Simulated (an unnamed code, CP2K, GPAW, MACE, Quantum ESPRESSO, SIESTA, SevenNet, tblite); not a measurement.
# Rock-salt LaS, size series (64 atoms) in other programs, against a plane-wave reference

How near do other programs and methods come to a plane-wave reference for rock-salt LaS, size series (64 atoms)? A plane-wave run serves as the reference.

Main program and level: Quantum ESPRESSO 7.5; Kohn-Sham DFT, PBE, SSSP efficiency 1.3.0 pseudopotentials, plane waves.

**1. The starting structure**

The cell holds 64 atoms: 32 La and 32 S. Cell: a = 11.708 Å, b = 11.708 Å, c = 11.708 Å, α = 90.0°, β = 90.0°, γ = 90.0°. It derives from LaS (rock-salt), repeated 2×2×2. Rock-salt LaS (a = 5.854 Å), 2 x 2 x 2 conventional cells; every coordinate displaced by a Gaussian of 0.03 Å. Then every atom was moved at random, 0.05 Å r.m.s. a Cartesian component.

**2. Plane-wave reference**

Contents of pw.in:

```
&control
  calculation = 'scf'
  pseudo_dir = './pseudo'
  outdir = './tmp'
  disk_io = 'none'
  tprnfor = .true.
  tstress = .true.
/
&system
  ibrav = 0
  nat = 64
  ntyp = 2
  ecutwfc = 60
  ecutrho = 480
  nosym = .true.
  occupations = 'smearing'
  smearing = 'fd'
  degauss = 0.003675
/
&electrons
  conv_thr = 3.2e-07
  electron_maxstep = 100
  mixing_beta = 0.2
  mixing_mode = 'local-TF'
  diagonalization = 'david'
/
ATOMIC_SPECIES
La 138.905 La.upf
S 32.060 S.upf
CELL_PARAMETERS angstrom
11.70800 0.00000 0.00000
0.00000 11.70800 0.00000
0.00000 0.00000 11.70800
ATOMIC_POSITIONS crystal
La 0.00205 0.00199 0.00234
S 0.24187 0.00433 0.99998
La 0.00288 0.24901 0.24711
S 0.25018 0.24054 0.24891
La 0.25210 0.00598 0.24980
S 0.00354 0.99572 0.25487
La 0.25524 0.25029 0.00891
S 0.00430 0.25888 0.01097
La 0.00123 0.00430 0.49854
S 0.24728 0.99629 0.49264
La 0.99723 0.25350 0.74793
S 0.23993 0.24825 0.75595
[... 48 atom lines left out ...]
La 0.75226 0.49519 0.74775
S 0.50686 0.49751 0.74824
La 0.75284 0.75540 0.49725
S 0.49243 0.75381 0.50019
K_POINTS gamma
```

Run with:

```bash
OMP_NUM_THREADS=1 mpirun -np 4 pw.x -in pw.in > output.txt
```

What it wrote:

```text
Program PWSCF
     gamma-point specific algorithms are used
     one sub-group per band group will be used
     scalapack distributed-memory algorithm (size of sub-group:  2*  2 procs)
     Parallelization info
     sticks:   dense  smooth     PW     G-vecs:    dense   smooth      PW
     Min        4674    2333    583               480770   169917   21204
     Max        4676    2336    586               480776   169924   21210
     Sum       18701    9337   2337              1923095   679677   84823
     bravais-lattice index     =            0
     lattice parameter (alat)  =      22.1249  a.u.
     unit-cell volume          =   10830.4061 (a.u.)^3
     number of atoms/cell      =           64
     number of atomic types    =            2
[... lines left out ...]
     total energy              =  -15444.39934025 Ry
[... lines left out ...]
     total energy              =  -15443.66911051 Ry
[... lines left out ...]
     total energy              =  -15443.84242837 Ry
[... lines left out ...]
     c_bands:  3 eigenvalues not converged
[... lines left out ...]
     c_bands:  3 eigenvalues not converged
[... lines left out ...]
     c_bands:  1 eigenvalues not converged
[... lines left out ...]
     total energy              =  -15444.02019734 Ry
[... lines left out ...]
     total energy              =  -15444.02019752 Ry
[... lines left out ...]
   -21.1227 -21.1186 -21.1111 -21.1073 -21.1051 -21.1016 -21.0962 -21.0875
[...]
13.0771  13.0806  13.0933  13.1043  13.1169  13.1377  13.2348  13.2552
    13.2640  13.2720  13.2815  13.2898  13.2917  13.2933  13.2954  13.3023
    13.3066  13.3236  13.3287  13.3319  13.3533  13.3794
     the Fermi energy is    12.2501 ev
!    total energy              =  -15444.02019753 Ry
     estimated scf accuracy    <       0.00000009 Ry
     smearing contrib. (-TS)   =      -0.05436946 Ry
     internal energy E=F+TS    =  -15443.96582808 Ry
     The total energy is F=E-TS. E is the sum of the following terms:
     one-electron contribution =      56.18862420 Ry
     hartree contribution      =     286.97980116 Ry
     xc contribution           =    -697.17220205 Ry
     ewald contribution        =   -2494.14287798 Ry
     one-center paw contrib.   =  -12595.81917340 Ry
     convergence has been achieved in  20 iterations
     negative rho (up, down):  3.796E-03 0.000E+00
     Forces acting on atoms (cartesian axes, Ry/au):
     atom    1 type  1   force =    -0.02341070    0.00820670   -0.00172687
     atom    2 type  2   force =     0.02245437   -0.01220359   -0.00172233
     atom    3 type  1   force =    -0.00661460   -0.00768360    0.02366629
[...]
atom   63 type  1   force =    -0.00882324   -0.01084839   -0.00365436
     atom   64 type  2   force =     0.02275609   -0.00837936    0.00528662
     Total force =     0.246907     Total SCF correction =     0.000511
     Computing stress (Cartesian axis) and pressure
     negative rho (up, down):  3.796E-03 0.000E+00
          total   stress  (Ry/bohr**3)                   (kbar)     P=       34.31
   0.00023743   0.00000081   0.00000015           34.93        0.12        0.02
   0.00000081   0.00022269  -0.00000343            0.12       32.76       -0.51
   0.00000015  -0.00000343   0.00023968            0.02       -0.51       35.26
     Message from routine punch:
     Nothing written, as per user request (disk_io='none')
```

It took 26 min on 4 MPI ranks of Arm Neoverse N1, shared host; peak memory 11 GiB.

Banners, paths, timers and routine set-up lines are dropped from the logs unmarked, and long logs keep their key lines alone; longer cuts are marked.

Numbers from this run:

```
r.m.s. force component : 0.4581 eV/Å
longest force          : 1.866 eV/Å
pressure               : 3.432 GPa
```

**3. The ladder**

The programs:
- CP2K 2026.2: Gaussian basis with GTH pseudopotentials and a plane-wave density; labels give functional, basis (MOLOPT sets; SR short-range, UZH the newer set with its own potentials), grid cutoff/relative cutoff and solver (OT: orbital transformation; TRS4, TC2, SIGN: linear-scaling purification with its sparsity filter), or its built-in tight binding.
- MACE: machine-learned potential, published weights.
- SIESTA 5.4.2: numerical atomic orbitals, whose automatically made sets are far from complete, with PseudoDojo norm-conserving potentials that we converted to its format (checked against plane waves on the same files for H, C, O, Si, Ge and Ca alone); labels give functional, basis size, energy shift and mesh cutoff.
- SevenNet: machine-learned potential, published weights.
- tblite 0.8.0: extended tight binding, driven from Python.

All use the same cell and atoms; the electronic-structure runs use the same k-mesh, and an electronic temperature of 580 K (0.05 eV) where levels are smeared.

Differences are against the plane-wave reference, forces as r.m.s. over components; share is that over the reference's r.m.s. force, slope the least-squares factor from reference forces to these. Total energies of different programs have different zeros and aren't compared.

```tsv
run	Δ force, r.m.s. (meV/Å)	share (%)	slope	Δ pressure (GPa)	cores	CPU time	memory (GiB)
reference	-	-	-	-	4	1.8 h	11
CP2K PBE, DZVP-MOLOPT-SR, 300/50 Ry, diagonalisation (coarse)	55.5	12.1	1.001	0.483	2	-	-
CP2K PBE, DZVP-MOLOPT-SR, 600/50 Ry, diagonalisation	55.5	12.1	1.001	0.484	4	-	-
MACE MP-0b2 small potential	101	22.1	1.059	-1.69	1	-	-
MACE MPA-0 medium potential	82.5	18.0	0.981	-1.73	1	-	-
SIESTA PBE, DZP, shift 0.01 Ry, mesh 300 Ry	113	24.7	1.106	2.00	2	-	-
SevenNet l3i5 potential	77.4	16.9	1.033	-1.58	1	-	-
tblite GFN1-xTB	248	54.1	0.487	2.23	1	-	-
```

Rows marked coarse were listed beforehand as settings not expected to be converged; some can still land near the reference.

CPU time is summed over cores on a shared host, where runs went side by side, so it is rough. Memory under MPI is the largest rank's times the ranks.

Runs without a result: CP2K GFN1-xTB, diagonalisation (not converged, the SCF not settling); GPAW PBE, LCAO dzp, h 0.2 Å (cut off at its time limit); GPAW PBE, plane waves 450 eV (cut off at its time limit); GPAW PBE, LCAO dzp, h 0.22 Å (cut off at its time limit); GPAW PBE, LCAO szp(dzp), h 0.2 Å (stopped at the start: ValueError: invalid literal for int() with base 10: 'b'); GPAW PBE, LCAO sz(dzp), h 0.2 Å (stopped at the start: ValueError: invalid literal for int() with base 10: 'b').

Mean charges by element (e), by run and scheme:

```tsv
run	scheme	La	S
CP2K PBE, DZVP-MOLOPT-SR, 600/50 Ry, diagonalisation	Mulliken	+0.35	-0.35
CP2K PBE, DZVP-MOLOPT-SR, 600/50 Ry, diagonalisation	Hirshfeld	+0.20	-0.20
SIESTA PBE, DZP, shift 0.01 Ry, mesh 300 Ry	Hirshfeld	+0.15	-0.15
tblite GFN1-xTB	Mulliken	+0.52	-0.52
```

Within one program, basis, potentials and functional, energies share a zero. Each run against its twin at the usual cutoff or grid and solver:

```tsv
run	twin	Δ energy (meV/atom)	Δ force, r.m.s. (meV/Å)
CP2K PBE, DZVP-MOLOPT-SR, 300/50 Ry, diagonalisation	DZVP-MOLOPT-SR, 600/50 Ry, diagonalisation	0.0156	0.362
```

**4. Outcome**

- reference r.m.s. force component: 0.458 eV/Å
- nearest in forces: a tie at 12 % of 2 runs: CP2K PBE, DZVP-MOLOPT-SR, 300/50 Ry, diagonalisation (coarse); CP2K PBE, DZVP-MOLOPT-SR, 600/50 Ry, diagonalisation
- farthest in forces: tblite GFN1-xTB, 54 %

In words: The PBE runs in local orbitals, coarse settings apart, differ by 12 % (CP2K PBE, DZVP-MOLOPT-SR, 600/50 Ry, diagonalisation) to 25 % (SIESTA PBE, DZP, shift 0.01 Ry, mesh 300 Ry); basis, grid and potentials can all enter. Tight binding differs by 54 % (tblite GFN1-xTB); it is another model, with fitted parameters of its own, and the xTB methods hold dispersion. Machine-learned potentials differ by 17 % (SevenNet l3i5 potential) to 22 % (MACE MP-0b2 small potential); they were trained on other programs' data. Runs with settings chosen to be coarse differ by 12 % (CP2K PBE, DZVP-MOLOPT-SR, 300/50 Ry, diagonalisation), their programs' other errors included. SIESTA PBE, DZP, shift 0.01 Ry, mesh 300 Ry stiffens the forces by a factor of 1.11 while following their directions (correlation 0.980). In pressure, SIESTA PBE, DZP, shift 0.01 Ry, mesh 300 Ry misses by +2.0 GPa, at the same functional. Charges hang on model, scheme and program or settings: among these rows the mean for La runs from +0.15 to +0.52 e. In the reference: levels near the Fermi energy are neither full nor empty under the smearing, so no gap is quoted. Periodic xTB results under one method name differ between programs and library versions. The reference's pressure holds the uncorrected Pulay stress of its 60 Ry basis, so small pressure differences, and their order, may be the reference's own error. Machine-learned potentials mimic data converged in k, so the reference's own k-point error enters their differences. The reference's pressure of 3.4 GPa belongs to a cell and atoms that aren't relaxed at this level. The electronic-structure runs sample only Γ, in a cell whose shortest periodic width is 12 Å, which is coarse for a cell with partly filled levels. Spin–orbit coupling is left out, which matters for the levels of the heavy elements.

[Also dropped from logs without a mark: logging warnings of Python, and SIESTA's first energy breakdown and zero terms.]

[Logs are printed without paths, hosts, clocks, repeated set-up lines and the standing remarks that a program may print on its own settings, such as how far it seeks lower states.]

[Hosts, paths, dates, database ids (printed as entryN), source tags and the programs' standing remarks are cut or masked in the printed files.]
